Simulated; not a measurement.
# Effective band structure of OsSi with a Os vacancy, part 2 of 2

Aim: the bands of OsSi with a Os vacancy unfolded onto the small cell's zone, to see what the defect does to them. Spin–orbit coupling is left out of the bands throughout.

DFT, PBEsol, plane-wave PAW, default files, scalar-relativistic.

So far. Step 2 (The host crystal): At -1.7 GPa the cell is away from the equilibrium volume of this level: left free, it would shrink.

**4. Effective bands**

The supercell folds the bands of 8 small cells together. Projecting each state on the small cell's wave vectors undoes that and gives the initial-state part of what angle-resolved photoemission maps, without matrix elements.

input.yaml

```yaml
crystal:
  lattice:
    - [5.875578, 0.0, 0.0]
    - [0.0, 5.875578, 0.0]
    - [0.0, 0.0, 5.875578]
  atoms:
    - { symbol: Os, position: [0.0, 0.0, 0.5] }
    - { symbol: Os, position: [0.0, 0.5, 0.0] }
    - { symbol: Os, position: [0.0, 0.5, 0.5] }
    - { symbol: Os, position: [0.5, 0.0, 0.0] }
    - { symbol: Os, position: [0.5, 0.0, 0.5] }
    - { symbol: Os, position: [0.5, 0.5, 0.0] }
    - { symbol: Os, position: [0.5, 0.5, 0.5] }
    - { symbol: Si, position: [0.2473418151, 0.2473418151, 0.2473418151] }
    - { symbol: Si, position: [0.2473418151, 0.2473418151, 0.7526581849] }
    - { symbol: Si, position: [0.2473418151, 0.7526581849, 0.2473418151] }
    - { symbol: Si, position: [0.2473418151, 0.7526581849, 0.7526581849] }
    - { symbol: Si, position: [0.7526581849, 0.2473418151, 0.2473418151] }
    - { symbol: Si, position: [0.7526581849, 0.2473418151, 0.7526581849] }
    - { symbol: Si, position: [0.7526581849, 0.7526581849, 0.2473418151] }
    - { symbol: Si, position: [0.7526581849, 0.7526581849, 0.7526581849] }
kpoints:
  mp_grid: { grid: [6, 6, 6] }
scf:
  occupations: { method: fermi_dirac, width: 0.05 }
  n_extra_bands: 17
hamiltonian:
  xc: pbesol
  pseudopotentials: { kind: paw }
output:
  forces: true
  stress: true
  dos:
    projected: true
    de: 0.05
    e_range: [-30, 12]
    method: { smearing: { sigma: 0.1, scheme: gaussian } }
  eigenstates:
    kpoints:
      - [0.0, 0.0, 0.0]
      - [0.0, 0.16666667, 0.0]
      - [0.0, 0.33333333, 0.0]
      - [0.0, 0.5, 0.0]
      - [0.0, -0.33333333, 0.0]
      - [0.0, -0.16666667, 0.0]
      # [... 31 more points ...]
      - [0.0, 0.0, 0.33333333]
      - [0.0, 0.0, 0.16666667]
    e_range: [-9.0, 4.0]
    unfold: { supercell_matrix: [[2, 0, 0], [0, 2, 0], [0, 0, 2]] }
```

Launch:

```console
> dft run input.yaml --threads 4 --pin off --max-ram 10240MiB --backend cpu --events-out ev --progress --plain --runs-dir out
```

Numbers of over 12 decimals in the logs are rounded to 6 here.

Log:

```text
[...]
Crystal: 15 atoms, lattice volume = 202.839 Å³
Basis set: ecut = 420 eV, 3911 PW (Γ), exchange–correlation on 80×80×80 points (8 copies of the dense FFT grid, shifted against one another)
Bands: 89, of which v1, the nominal top of the filled ones, is band 72 counted from 1 (71 counted from 0)
Symmetry: 48 space group operations
[...]
k-points: 20 of 216
[...]
SCF iter   1: F=—  HF=-83733.900279 eV  |F-HF|=—  |Δ(HF+E_count)|=         —  Δρ=8.26e-3  dr2=3.42e-1  ethr=1.77e-3  ⟨swp⟩=7.8  Hψ=7319  notcnv=0  defer=31
[...]
SCF iter   8: F=-83733.822786 eV  HF=-83733.822786 eV  |F-HF|=2.72e-8  |Δ(HF+E_count)|=   2.62e-8  Δρ=2.75e-6  dr2=3.54e-8  ethr=6.94e-11  ⟨swp⟩=11.3  Hψ=8664  notcnv=0
SCF 1 converged in 8 iterations: F = -83733.822786 eV  dr2 = 3.54e-8
[...]
NSCF: frozen V_eff on 39 k-points
SCF converged after 8 iterations
Free energy (F): -83733.822786 eV
[...]
Internal energy: -83733.773159 eV  (E = F + TS)
E sigma→0 (E₀):  -83733.797972 eV
Entropy (-TS):   -0.049627 eV (-3.308 meV/atom)
Fermi energy:    18.711086 eV
[...]
--- Forces (eV/Å), atoms counted from 1 ---
  atom   1  Os     0.00000000     0.00000000     0.00000000
  atom   2  Os     0.00000000     0.00000000     0.00000000
  atom   3  Os     0.00000000    -0.00000000    -0.00000000
  atom   4  Os     0.00000000    -0.00000000     0.00000000
  atom   5  Os     0.00000000    -0.00000000     0.00000000
  atom   6  Os     0.00000000     0.00000000    -0.00000000
  atom   7  Os     0.00000000    -0.00000000    -0.00000000
  atom   8  Si     0.00092874     0.00092874     0.00092874
  atom   9  Si     0.00092874     0.00092874    -0.00092874
  atom  10  Si     0.00092874    -0.00092874     0.00092874
  atom  11  Si     0.00092874    -0.00092874    -0.00092874
  atom  12  Si    -0.00092874     0.00092874     0.00092874
  atom  13  Si    -0.00092874     0.00092874    -0.00092874
  atom  14  Si    -0.00092874    -0.00092874     0.00092874
  atom  15  Si    -0.00092874    -0.00092874    -0.00092874
  max |Σ_I F_I| component: 4.28e-17 eV/Å
--- Stress (GPa, compression-positive) ---
       -5.270511      -0.000000       0.000000
       -0.000000      -5.270511       0.000000
       -0.000000       0.000000      -5.270511
  P = ⅓ Tr σ = -5.2705 GPa (-52.705 kbar)
--- Band table (eV; the first three rows and the last of 20) ---
  k-point 0: bands = [... 68 lower, 18.3622, 18.3622, 18.3622, 20.0893, 20.1794, 20.1794, 20.2750, 20.2750, ... 13 higher]
  k-point 1: bands = [... 68 lower, 18.0767, 18.0767, 18.3553, 19.1130, 20.0685, 20.0836, 20.1799, 20.2699, ... 13 higher]
  k-point 2: bands = [... 68 lower, 17.8238, 17.8238, 17.8622, 18.3427, 19.6599, 19.8521, 19.8521, 19.9353, ... 13 higher]
  k-point 19: bands = [... 68 lower, 16.3558, 16.3558, 16.3558, 19.1913, 19.1913, 19.1913, 20.4368, 20.4368, ... 13 higher]
```

Elapsed: 13 s, on 4 threads of Intel Xeon at 2.60GHz (Ice Lake), shared host; peak memory 1 GiB.

This step gave:

| Property | Result |
| --- | --- |
| pressure | -5.271 GPa |
| zero of energy | Fermi level |
| share of occupied states in no projected shell | 0.0189 of the occupied states in the window |
| DOS at the Fermi level | 6.123 states/eV/cell |

A(k,E), total over k along the path and E. Zero: Fermi level.

Ten even steps from '0' (0.01 eV⁻¹) to '9' (3.17 eV⁻¹), each cell a mean:
```
130000134221112540131000002225
720000000010478200063000052011
610000000004763001026231035000
010133222122000000052122354343
022100100110000001043200002320
001000000000000011112000002300
211110000000020001600510000400
321121000000332000100210200130
441002111013334000200121100131
241000211233324203500312001111
115211145432111435100223111114
002422332311000341023042313101
000355200121000131021001440100
000003543200000010000003100012
001111146421000220000002200027
352110012036536650000011000034
422000011010141034000000000151
001000011120000004200320000400
001100100210000001634530015400
000000000000000000198000067000
000200100000000000201201001100
000012000000000000100202100100
```
Columns: k along the path (Å⁻¹) from 0 to 8.09 (not evenly spaced); rows upwards: E (eV) from -8.7 to 3.47.

Peaks of A(k,E) at the labelled points: for each region the eleven nearest the zero at most, each over 6 % of that point's highest, less those above the energy where the solved bands run out; weight and spread sum the levels within three half widths or 0.3 eV, so near peaks share levels. Peaks of the spectral function:

| point | weight on | E (eV) | A (1/eV) | weight near the peak | rms spread of levels (eV) |
| --- | --- | --- | --- | --- | --- |
| Γ | total | -5.66 | 4.686 | 1.171 | 0 |
| Γ | total | -5.06 | 1.803 | 0.438 | 0.028 |
| Γ | total | -2.38 | 1.072 | 0.258 | 0 |
| Γ | total | -1.44 | 4.38 | 1.091 | 0 |
| Γ | total | -0.34 | 4.828 | 1.219 | 0 |
| Γ | total | 2.4 | 9.997 | 2.968 | 0.047 |
| Γ | total | 3.34 | 0.804 | 0.18 | 0.002 |
| X | total | -8.58 | 1.239 | 0.313 | 0 |
| X | total | -5.06 | 1.149 | 0.283 | 0.045 |
| X | total | -4.66 | 1.404 | 0.347 | 0.036 |
| X | total | -3.54 | 4.012 | 0.996 | 0.002 |
| X | total | -3.08 | 2.803 | 0.668 | 0 |
| X | total | -2.38 | 1.543 | 0.374 | 0.013 |
| X | total | -1.44 | 1.022 | 0.247 | 0 |
| X | total | -0.34 | 2.302 | 0.581 | 0 |
| X | total | 1.56 | 1.745 | 0.756 | 0.118 |
| X | total | 1.78 | 1.492 | 0.703 | 0.11 |
| X | total | 3.36 | 0.632 | 0.16 | 0.008 |
| M | total | -5.66 | 1.159 | 0.274 | 0 |
| M | total | -5.06 | 1.33 | 0.569 | 0.107 |
| M | total | -4.84 | 1.812 | 1.568 | 0.184 |
| M | total | -4.58 | 4.347 | 1.315 | 0.112 |
| M | total | -4.26 | 4.162 | 0.981 | 0 |
| M | total | -3.08 | 1.399 | 0.32 | 0 |
| M | total | -2.5 | 4.149 | 1.166 | 0.047 |
| M | total | -1.44 | 1.561 | 0.382 | 0 |
| M | total | 1.44 | 2.238 | 0.745 | 0.051 |
| M | total | 3.36 | 5.49 | 1.402 | 0.008 |
| R | total | -7.18 | 11.01 | 2.767 | 0 |
| R | total | -3.4 | 3.967 | 0.994 | 0.001 |
| R | total | 1.54 | 4.47 | 1.474 | 0.049 |
| R | total | 2.5 | 9.925 | 2.929 | 0.047 |

The DOS has structure finer than the step of the table below, so its rows give means over 1 eV, whole bins alone (the curve runs from -15.5 to 3.58 eV). Peaks (eV: height): total -5.1: 14.6, -3.4: 13.3, -2.4: 17.8, 1.5: 17.3; Os 5d -5.1: 10.7, -3.4: 10.5, -2.3: 14.4, 1.5: 11.8; Si 3p -6.6: 4.73, -5.5: 3.51, -4.6: 4.41, 1.6: 3.83; Si 3s -11.5: 1.58, -10.6: 2.00, -9.5: 5.98, 3.2: 2.24; Os 6s -12.6: 0.774, -11.5: 0.924, -6.8: 0.760, 3.4: 1.43.

* holds the states left over by the projection beside any projected weight of its own. DOS against E, zero at the Fermi level; means over each step; values in states/eV/cell:

| E (eV) | total | Os 5d | Si 3p | Si 3s | Os 6s | Os 6p* |
| --- | --- | --- | --- | --- | --- | --- |
| -15 | 0 | 0 | 0 | 0 | 0 | 0 |
| -14 | 0.163 | 2.6e-4 | 0.00706 | 0.0717 | 0.0834 | 2.8e-4 |
| -13 | 1.10 | 0.00797 | 0.153 | 0.473 | 0.459 | 0.00683 |
| -12 | 1.77 | 0.0495 | 0.384 | 0.783 | 0.533 | 0.0223 |
| -11 | 2.55 | 0.189 | 0.634 | 1.18 | 0.502 | 0.0443 |
| -10 | 5.80 | 1.37 | 0.957 | 3.02 | 0.353 | 0.101 |
| -9 | 4.07 | 1.43 | 0.761 | 1.72 | 0.105 | 0.0484 |
| -8 | 2.55 | 0.805 | 0.996 | 0.479 | 0.239 | 0.0322 |
| -7 | 6.29 | 2.62 | 2.72 | 0.372 | 0.493 | 0.0870 |
| -6 | 8.89 | 4.38 | 3.69 | 0.334 | 0.348 | 0.147 |
| -5 | 10.6 | 6.86 | 3.38 | 0.0961 | 0.0620 | 0.248 |
| -4 | 7.75 | 5.34 | 2.01 | 0.0574 | 0.166 | 0.167 |
| -3 | 12.9 | 10.1 | 1.85 | 0.220 | 0.489 | 0.279 |
| -2 | 14.7 | 11.9 | 1.68 | 0.310 | 0.327 | 0.510 |
| -1 | 6.98 | 4.93 | 1.16 | 0.356 | 0.188 | 0.350 |
| 0 | 4.49 | 2.17 | 1.17 | 0.585 | 0.105 | 0.462 |
| 1 | 6.85 | 3.55 | 1.79 | 1.07 | 0.181 | 0.268 |
| 2 | 8.25 | 4.37 | 2.40 | 0.837 | 0.271 | 0.364 |
| 3 | 7.07 | 2.08 | 2.19 | 1.61 | 0.640 | 0.546 |

This run's widths, added to any smearing of the DOS itself: Gaussian 0.45 eV, Lorentzian 0.2 eV. Table of intensity by binding energy, zero at the Fermi level; values in % of the maximum within 13 eV:

| binding energy (eV) | 21.2 eV | 100 eV | 1486.7 eV | 2150 eV | 8047.8 eV |
| --- | --- | --- | --- | --- | --- |
| -1.0 | 1.20 | 1.32 | 1.22 | 1.21 | 1.22 |
| -0.5 | 2.38 | 2.74 | 2.44 | 2.43 | 2.44 |
| 0.0 | 10.1 | 12.7 | 10.6 | 10.5 | 10.6 |
| 0.5 | 21.9 | 24.5 | 22.5 | 22.4 | 22.5 |
| 1.0 | 41.6 | 44.5 | 42.1 | 42.0 | 42.3 |
| 1.5 | 66.1 | 67.5 | 66.3 | 66.2 | 65.9 |
| 2.0 | 93.1 | 92.7 | 93.0 | 93.0 | 92.9 |
| 2.5 | 96.9 | 97.7 | 97.0 | 97.0 | 97.1 |
| 3.0 | 80.1 | 81.4 | 80.3 | 80.3 | 80.7 |
| 3.5 | 62.6 | 63.8 | 62.6 | 62.6 | 62.8 |
| 4.0 | 43.2 | 47.2 | 43.1 | 42.9 | 42.7 |
| 4.5 | 50.0 | 59.3 | 49.6 | 49.3 | 48.5 |
| 5.0 | 56.1 | 64.7 | 55.8 | 55.4 | 54.6 |
| 5.5 | 42.7 | 51.7 | 42.9 | 42.6 | 42.2 |
| 6.0 | 37.8 | 50.3 | 38.6 | 38.1 | 38.5 |
| 6.5 | 37.9 | 52.8 | 39.2 | 38.7 | 39.7 |
| 7.0 | 21.7 | 31.8 | 22.9 | 22.6 | 23.7 |
| 7.5 | 10.4 | 17.4 | 11.7 | 11.4 | 12.4 |
| 8.0 | 8.15 | 14.3 | 9.59 | 9.33 | 10.1 |
| 8.5 | 8.01 | 13.8 | 9.71 | 9.41 | 9.95 |
| 9.0 | 11.8 | 21.0 | 15.2 | 14.7 | 15.2 |
| 9.5 | 20.7 | 40.4 | 29.1 | 27.8 | 28.9 |
| 10.0 | 11.3 | 27.2 | 17.8 | 16.8 | 18.6 |
| 10.5 | 4.90 | 16.1 | 9.40 | 8.79 | 10.8 |
| 11.0 | 2.38 | 10.6 | 5.93 | 5.55 | 7.42 |
| 11.5 | - | 9.14 | 4.99 | 4.67 | 6.90 |
| 12.0 | - | 6.55 | 3.64 | 3.42 | 5.39 |
| 12.5 | - | 5.10 | 2.92 | 2.77 | 4.68 |
| 13.0 | - | 3.73 | 2.28 | 2.18 | 3.88 |
| 13.5 | - | 2.15 | 1.42 | 1.37 | 2.47 |
| 14.0 | - | 0.735 | 0.511 | 0.494 | 0.788 |
| 14.5 | - | 0.349 | 0.250 | 0.242 | 0.310 |
| 15.0 | - | 0.264 | 0.194 | 0.189 | 0.225 |
| 15.5 | - | 0.218 | 0.163 | 0.159 | 0.183 |

Maxima picked by a test of local sharpness, so broad peaks and shoulders can be missing; peaks within 0.45 eV of a curve's cut are left out. Valence peaks, by row:

| photon energy (eV) | binding energy (eV) | height (% of the maximum within 13 eV) | main shell | its share (%) |
| --- | --- | --- | --- | --- |
| 21.2 | 9.5 | 20.91 | Os 5d | 89.94 |
| 21.2 | 6.25 | 39.19 | Os 5d | 95.71 |
| 21.2 | 5.1 | 57.22 | Os 5d | 97.62 |
| 21.2 | 2.3 | 100 | Os 5d | 98.77 |
| 100 | 9.55 | 41.09 | Si 3s | 47.59 |
| 100 | 6.35 | 53.67 | Os 5d | 63.48 |
| 100 | 5.1 | 65.27 | Os 5d | 78.05 |
| 100 | 2.3 | 100 | Os 5d | 90.08 |
| 1487 | 9.55 | 29.47 | Os 5d | 62.92 |
| 1487 | 6.3 | 40.29 | Os 5d | 92.09 |
| 1487 | 5.1 | 56.93 | Os 5d | 97.12 |
| 1487 | 2.3 | 100 | Os 5d | 97.76 |
| 2150 | 9.55 | 28.1 | Os 5d | 66.16 |
| 2150 | 6.3 | 39.79 | Os 5d | 93.47 |
| 2150 | 5.1 | 56.62 | Os 5d | 97.89 |
| 2150 | 2.3 | 100 | Os 5d | 98.01 |
| 8048 | 9.55 | 29.34 | Os 5d | 62.25 |
| 8048 | 6.3 | 40.53 | Os 5d | 90.16 |
| 8048 | 5.1 | 55.77 | Os 5d | 97.63 |
| 8048 | 2.3 | 100 | Os 5d | 96.28 |

Shapes are the site's partial DOS without matrix elements, which overweights lines from ligand s bands. Intensity against emission energy less the core level's binding energy, zero at the Fermi level; read off at these points; values in % of the unpolarised maximum:

| emission energy less the core level's binding energy (eV) | Os L-beta5 | Si K-beta | Si L2,3 |
| --- | --- | --- | --- |
| -15.50 | 7.66 | 0.664 | 0.0201 |
| -15.00 | 8.45 | 0.801 | 0.0273 |
| -14.50 | 9.38 | 1.02 | 0.0495 |
| -14.00 | 10.5 | 1.51 | 1.04 |
| -13.50 | 11.8 | 2.87 | 6.33 |
| -13.00 | 13.3 | 5.28 | 11.1 |
| -12.50 | 15.2 | 8.15 | 14.3 |
| -12.00 | 17.3 | 11.3 | 17.2 |
| -11.50 | 19.9 | 15.0 | 24.3 |
| -11.00 | 22.9 | 17.8 | 25.3 |
| -10.50 | 26.2 | 22.4 | 39.4 |
| -10.00 | 29.8 | 26.2 | 64.7 |
| -9.62 | 32.7 | 27.3 | 99.0 |
| -9.50 | 33.7 | 27.0 | 96.8 |
| -9.00 | 37.8 | 23.8 | 32.0 |
| -8.50 | 42.4 | 24.6 | 13.7 |
| -8.00 | 47.5 | 31.8 | 11.5 |
| -7.50 | 53.4 | 44.1 | 8.71 |
| -7.00 | 59.9 | 70.4 | 7.51 |
| -6.50 | 66.7 | 98.3 | 11.5 |
| -6.32 | 69.2 | 99.9 | 10.2 |
| -6.00 | 73.5 | 94.2 | 7.63 |
| -5.50 | 80.1 | 83.3 | 5.10 |
| -5.00 | 86.1 | 87.6 | 2.04 |
| -4.50 | 91.3 | 84.9 | 1.29 |
| -4.00 | 95.7 | 57.5 | 1.25 |
| -3.50 | 98.8 | 46.5 | 2.66 |
| -3.00 | 100.0 | 50.4 | 4.99 |
| -2.50 | 98.6 | 52.6 | 7.39 |
| -2.00 | 94.4 | 45.6 | 6.85 |
| -1.50 | 87.3 | 39.4 | 9.12 |
| -1.00 | 78.3 | 33.2 | 8.54 |
| -0.50 | 68.4 | 22.6 | 8.34 |
| 0.00 | 58.5 | 15.4 | 7.28 |
| 0.50 | 49.5 | 5.72 | 0.224 |
| 1.00 | 41.6 | 2.82 | 0.0232 |

Shapes are the site's partial DOS without matrix elements, which overweights lines from ligand s bands. Emission peaks, by row:

| line | energy (eV) | height (%) |
| --- | --- | --- |
| Os L-beta5 | -3 | 100 |
| Si K-beta | -9.65 | 27.29 |
| Si K-beta | -6.35 | 100 |
| Si K-beta | -4.75 | 89.81 |
| Si K-beta | -2.65 | 53.34 |
| Si L2,3 | -11.45 | 24.5 |
| Si L2,3 | -9.6 | 100 |
| Si L2,3 | -6.65 | 11.93 |
| Si L2,3 | -2.45 | 7.448 |
| Si L2,3 | -1.25 | 10.76 |
| Si L2,3 | -0.25 | 11.03 |

Table of broadened DOS, unweighted empty DOS by E, zero at the Fermi level; read off at these points:

| E (eV) | broadened DOS, unweighted empty DOS (states/eV/cell) |
| --- | --- |
| -0.93 | 7.3e-5 |
| -0.82 | 5.2e-4 |
| -0.62 | 0.0142 |
| -0.53 | 0.0556 |
| -0.42 | 0.179 |
| -0.23 | 1.05 |
| -0.12 | 1.93 |
| -0.03 | 2.97 |
| 0.17 | 4.40 |
| 0.28 | 4.45 |
| 0.38 | 4.22 |
| 0.57 | 3.96 |
| 0.68 | 4.16 |
| 0.78 | 4.52 |
| 0.97 | 5.76 |
| 1.07 | 6.80 |
| 1.27 | 9.82 |
| 1.38 | 11.3 |
| 1.48 | 12.3 |
| 1.57 | 12.4 |
| 1.68 | 11.8 |
| 1.77 | 10.6 |
| 1.88 | 9.24 |
| 2.08 | 6.88 |
| 2.17 | 5.98 |
| 2.27 | 5.30 |
| 2.48 | 4.72 |
| 2.58 | 4.86 |
| 2.67 | 5.24 |
| 2.88 | 6.47 |
| 2.98 | 7.16 |

Recipe: projected DOS times atomic cross section and asymmetry factor (linear light, 30° from the polarisation), occupied states only, Fermi edge at 300 K, a Lorentzian width of 0.2 eV growing by 0 eV per eV of binding energy, and a resolution of 0.45 eV. Curves are cut 10 eV under the photon energy, above any shell that the free atom's threshold puts out of reach, or at the lower edge of the window: 11.2 eV at 21.2 eV, 15.6 eV at 100 eV, 15.6 eV at 1486.7 eV, 15.6 eV at 2150 eV and 15.6 eV at 8047.8 eV. A star in tables and legends marks shells that hold the states left over by the projection (1.9 % of the filled ones), a stand-in for orbitals that the files don't project on. Matrix elements of the solid and inelastic losses aren't modelled, nor non-dipole terms, which matter above 3 keV.

Share of each shell in the spectrum's area (%), by photon energy:

| shell | 21.2 eV | 100 eV | 1486.7 eV | 2150 eV | 8047.8 eV |
| --- | --- | --- | --- | --- | --- |
| Os 6s | 0.1 | 0.5 | 1.4 | 1.6 | 5.0 |
| Os 5d | 97.0 | 72.4 | 90.9 | 92.0 | 88.4 |
| Si 3s | 0.9 | 9.9 | 6.0 | 5.3 | 5.7 |
| Si 3p | 1.6 | 17.2 | 1.5 | 0.9 | 0.2 |

States with weight above 0.08 nearest the zero at Γ of the zone, within the window kept, -9.0 to 3.5 eV (levels that the program groups as degenerate share a row):

| E (eV) | weight, total |
| --- | --- |
| -5.66 | 1.17 |
| -5.06 | 0.43 |
| -2.38 | 0.26 |
| -1.44 | 1.09 |
| -0.35 | 1.22 |
| 2.39 | 2.32 |
| 2.50 | 0.65 |
| 3.35 | 0.18 |

States with weight above 0.08 nearest the zero at X of the zone, within the window kept, -9.0 to 3.5 eV (levels that the program groups as degenerate share a row):

| E (eV) | weight, total |
| --- | --- |
| -5.06 | 0.27 |
| -4.65 | 0.33 |
| -3.53 | 1.00 |
| -3.08 | 0.67 |
| -2.38 | 0.37 |
| -1.44 | 0.25 |
| -0.35 | 0.58 |
| 1.56 | 0.38 |
| 1.78 | 0.33 |
| 3.35 | 0.12 |

States with weight above 0.08 nearest the zero at M of the zone, within the window kept, -9.0 to 3.5 eV (levels that the program groups as degenerate share a row):

| E (eV) | weight, total |
| --- | --- |
| -4.58 | 1.00 |
| -4.25 | 0.98 |
| -3.08 | 0.32 |
| -2.51 | 1.00 |
| -2.38 | 0.17 |
| -1.44 | 0.38 |
| 1.38 | 0.33 |
| 1.47 | 0.38 |
| 3.35 | 0.81 |
| 3.36 | 0.60 |

States with weight above 0.08 nearest the zero at R of the zone, within the window kept, -9.0 to 3.5 eV (levels that the program groups as degenerate share a row):

| E (eV) | weight, total |
| --- | --- |
| -7.18 | 2.77 |
| -3.40 | 0.99 |
| -2.38 | 0.12 |
| 1.47 | 0.69 |
| 1.56 | 0.78 |
| 2.39 | 0.67 |
| 2.50 | 2.26 |

The largest force component on a free atom is 0.001 eV/Å, so the atoms are at rest for these settings too. At the Fermi level the DOS is 6.12 states/eV a cell, and on the broadened curves Os 5d holds 51 % of the total there.

**5. What came out**

```json
{"least gap of the main run, on its meshes and path": "under 0.05 eV or none", "weight of the stored levels near the edges (6 eV each way at most) held by levels of under half a state": "45 %, in 15.8 levels a point", "strongest listed peak within 13 eV of the zero, at 1486.7 eV": "2.3 eV binding, mostly Os 5d", "strongest listed peak within 13 eV of the zero, at 21.2 eV": "2.3 eV binding, mostly Os 5d", "Os 5d centre of the filled part": "-3.84 eV (7.3 states an atom)"}
```

**Reading.** In OsSi with a Os vacancy, 31 % of the unfolded weight of the stored levels near the edges (6 eV each way at most) lies in levels of weight 0.8 or more, which follow one band of the small cell, and 45 % in levels under 0.5; close or degenerate levels can share a band's weight without a visible splitting, and the cell has no clear gap on its mesh. At 21.2 eV the valence spectrum has its highest listed peaks within 10.8 eV at 2.3 eV (Os 5d), 5.1 eV (Os 5d) and 6.2 eV (Os 5d). At 1486.7 eV the valence spectrum has its highest listed peaks within 13 eV at 2.3 eV (Os 5d), 5.1 eV (Os 5d), 6.3 eV (Os 5d) and 9.6 eV (Os 5d). The shell named is the one with most of the intensity, cross sections included, not always the one with most states there. The structure comes from a computed Materials Project entry, not from a measurement. Spin–orbit coupling is left out, which matters for the heavy atoms here. Point labels of the unfolded spectra are those of the small cell's ideal zone; band tables of other cells use their own zones, and a strained cell shifts the points a little. One cell of 15 atoms and one direction of each star were sampled; over many such cells the split levels would merge into broadened bands.

[Logs are printed without paths, hosts, clocks, repeated set-up lines and the standing remarks that a program may print on its own settings, such as how far it seeks lower states.]

[Hosts, paths, dates, database ids (printed as entryN), source tags and the programs' standing remarks are cut or masked in the printed files.]

[Maps of the electrostatic potential energy from the program leave out the sawtooth potential of an applied field or a dipole correction, so their vacuum need not be flat; work functions include it.]
